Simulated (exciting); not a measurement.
ScAlCO, space group P6_3mc, O K edge of atom 5, with 1 Al at 1.79 Å and 3 Sc at 2.17 Å (distorted tetrahedral, site symmetry 3m); the tensor is averaged over the atoms equivalent by symmetry. Method: exciting, all-electron LAPW+lo, LDA, exchange and screened direct term (singlet BSE), 5×5×1 shifted k points, 42 conduction bands, |G+q| up to 3 bohr⁻¹, full RPA screening with nempty = 71, Lorentzian half width 0.45 eV.

```xyz
8
Lattice="3.2409 0.0000 0.0000 -1.6205 2.8067 0.0000 0.0000 0.0000 10.1723" Properties=species:S:1:pos:R:3 pbc="T T T"
Sc    0.0000    1.8711    3.0910
Sc    1.6205    0.9356    8.1772
Al    0.0000    0.0000    0.2079
Al    0.0000    0.0000    5.2941
O     0.0000    0.0000    2.0015
O     0.0000    0.0000    7.0877
C     1.6205    0.9356    4.4987
C     0.0000    1.8711    9.5849
```

Energy from the Kohn–Sham onset, core level to the lowest empty state found on the meshes used; scaled to the maximum of the polarisation mean:

```
E (eV)  curve 1  curve 2
  -5.0     0.02     0.02
  -4.5     0.02     0.02
  -4.0     0.03     0.03
  -3.5     0.04     0.03
  -3.0     0.05     0.04
  -2.5     0.06     0.06
  -2.0     0.09     0.08
  -1.5     0.16     0.12
  -1.0     0.34     0.22
  -0.5     0.80     0.48
   0.0     0.82     0.72
   0.5     0.76     0.92
   1.0     0.63     0.98
   1.5     0.50     0.90
   2.0     0.53     0.88
   2.5     0.69     1.08
   3.0     0.72     1.11
   3.5     0.73     0.78
   4.0     0.65     0.53
   4.5     0.62     0.50
   5.0     0.58     0.43
   5.5     0.69     0.32
   6.0     0.82     0.42
   6.5     0.76     0.65
   7.0     0.82     0.87
   7.5     0.84     0.86
   8.0     0.61     0.61
   8.5     0.53     0.51
   9.0     0.36     0.42
   9.5     0.33     0.50
  10.0     0.29     0.42
  10.5     0.24     0.31
  11.0     0.21     0.23
  11.5     0.25     0.21
  12.0     0.26     0.19
  12.5     0.22     0.14
  13.0     0.35     0.15
  13.5     0.58     0.21
  14.0     0.63     0.23
  14.5     0.47     0.24
  15.0     0.24     0.20
  15.5     0.19     0.26
  16.0     0.20     0.28
  16.5     0.21     0.22
  17.0     0.24     0.22
  17.5     0.17     0.17
  18.0     0.18     0.14
  18.5     0.17     0.13
  19.0     0.21     0.20
```

**Question.** The curves are the diagonal elements of Im ε for ε ∥ c and ⊥ c. Which is which?

Curve 1: ε ∥ c, maxima -0.3 eV (0.90), 5.8 eV (0.84) and 7.3 eV (0.91); 5 lower ones aren't listed. Curve 2: ε ⊥ c, maxima 1.0 eV (0.98), 2.8 eV (1.14) and 7.3 eV (1.00); 5 lower ones aren't listed. A K edge probes the empty p states along ε, which follow the bonds' lengths and directions.

Measured cost of this study's runs, whether or not they are used above (exciting, LDA, LAPW, ScAlCO, 8 atoms), all on 2 MPI ranks of Intel Xeon at 2.50GHz (Skylake/Cascade Lake), shared host:

| run | k-mesh | empty bands | runs | wall time |
| --- | --- | --- | --- | --- |
| SCF | 5×5×2 | – | 2 | 6 to 6.2 min each |
| core-level BSE | 5×5×1 | 42 | 1 | 44 min |

Each time is that of one step. Some steps read the files of earlier runs, which need not all be listed here.

[Banner, clock and machine lines of the logs are left out without a mark of their own.]

[Logs are printed without paths, hosts, clocks, repeated set-up lines and the standing remarks that a program may print on its own settings, such as how far it seeks lower states.]

[Hosts, paths, dates, database ids (printed as entryN), source tags and the programs' standing remarks are cut or masked in the printed files.]
